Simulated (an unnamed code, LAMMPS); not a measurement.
## Liquid 1,3,5-triphenylbenzene at 473 K (126 atoms): a reference run and its variants

Density of this cell: 1.03 g/cm³. The cell holds 126 atoms: 72 C and 54 H. Its edges and angles: a = 11.401 Å, b = 11.401 Å, c = 11.401 Å, α = 90.0°, β = 90.0°, γ = 90.0°. 3 1,3,5-triphenylbenzene placed at random, at 1.03 g/cm³; overlaps pushed apart, then 10 ps at 573 K with MMFF94 bonds, angles, torsions, charges and radii (Halgren, J. Comput. Chem. 17, 490 (1996)) in harmonic and 12-6 forms. Snapshot after 20 ps at 473 K and fixed volume.

Geometry: as in the input.

Reference run: Kohn-Sham DFT, PBE+D3(BJ), PAW (set soft_2), plane waves (unnamed code), cutoff 420 eV, Γ point, gaussian smearing of 0.025 eV.

| Item | Value |
| --- | --- |
| r.m.s. force component | 1.228 eV/Å |
| pressure | 3.253 GPa |
| gap (highest filled to lowest empty level) | 3.183 eV |
| SCF cycles | 9 |
| time | 18 s on 4 threads of Arm Neoverse V2, shared host |

Variants, in no order:
A. support functions medium
B. cutoff 200 eV
C. dispersion D4
D. functional BLYP+D3(BJ)
E. functional RPBE+D3(BJ)

**Question.** Rank the variants by how far their forces lie from the reference's, least first.

A, C, E, D, B.

| variant | Δ force, r.m.s. (meV/Å) | share of r.m.s. force (%) |
| --- | --- | --- |
| A. support functions medium | 4.43 | 0.360 |
| C. dispersion D4 | 13.2 | 1.08 |
| E. functional RPBE+D3(BJ) | 68.7 | 5.60 |
| D. functional BLYP+D3(BJ) | 115 | 9.36 |
| B. cutoff 200 eV | 393 | 32.0 |

[Hosts, paths, dates, database ids (printed as entryN), source tags and the programs' standing remarks are cut or masked in the printed files.]

[The MMFF94 radii named for the starting cell were scaled by 0.96; in molecules described by MMFF94, hydrogen bound to N, O or S took a small fixed 12-6 site in their place.]
